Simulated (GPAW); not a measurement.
Planning a run of GPAW 26.7.0 on KF (Pm-3m). The input:

```python
import json
import numpy as np
from gpaw.mpi import world
from gpaw.response.g0w0 import G0W0

gw = G0W0('full.gpw',
    filename='gw',
    kpts=[0, 16],
    bands=(6, 10),
    ecut=75,
    nbands=51,
    integrate_gamma='WS',
    ppa=True)
gw.calculate()
res = {mode: {k: v for k, v in r.items() if k != 'sigma_eskwn'}
       for mode, r in gw.all_results.items()}

if world.rank == 0:
    with open('result.json', 'w') as f:
        json.dump(res, f, default=lambda x: x.tolist())
```

```sh
mpirun -n 4 gpaw python run.py
```

The stored states that it reads are on a 6×6×6 mesh. Symmetry: Pm-3m, No. 221, cubic system. The conventional cell has a = 3.259 Å, b = 3.259 Å, c = 3.259 Å, α = 90.00°, β = 90.00°, γ = 90.00°. K has 8 F at 2.82 Å nearest. Nearest to F lie 8 K at 2.82 Å. Farther neighbours and most contacts between anions are not listed.

**Question.** How long will it take on 4 MPI ranks of Arm Neoverse V2, shared host, and how much memory?

It took 22 s; on shared hardware allow 11 s to 44 s. Peak host memory was 0.91 GiB.

The screening grows as filled bands × empty bands × pairs of k points, times the square of the screening basis for the matrix.

[Paths, hosts, dates, memory and timing lines, banners, echoed tables and standing remarks are left out of the program output.]

[Logs are printed without paths, hosts, clocks, repeated set-up lines and the standing remarks that a program may print on its own settings, such as how far it seeks lower states.]

[Runs of the session that timed out or met a known fault of the program may be left out.]

[Hosts, paths, dates, database ids (printed as entryN), source tags and the programs' standing remarks are cut or masked in the printed files.]
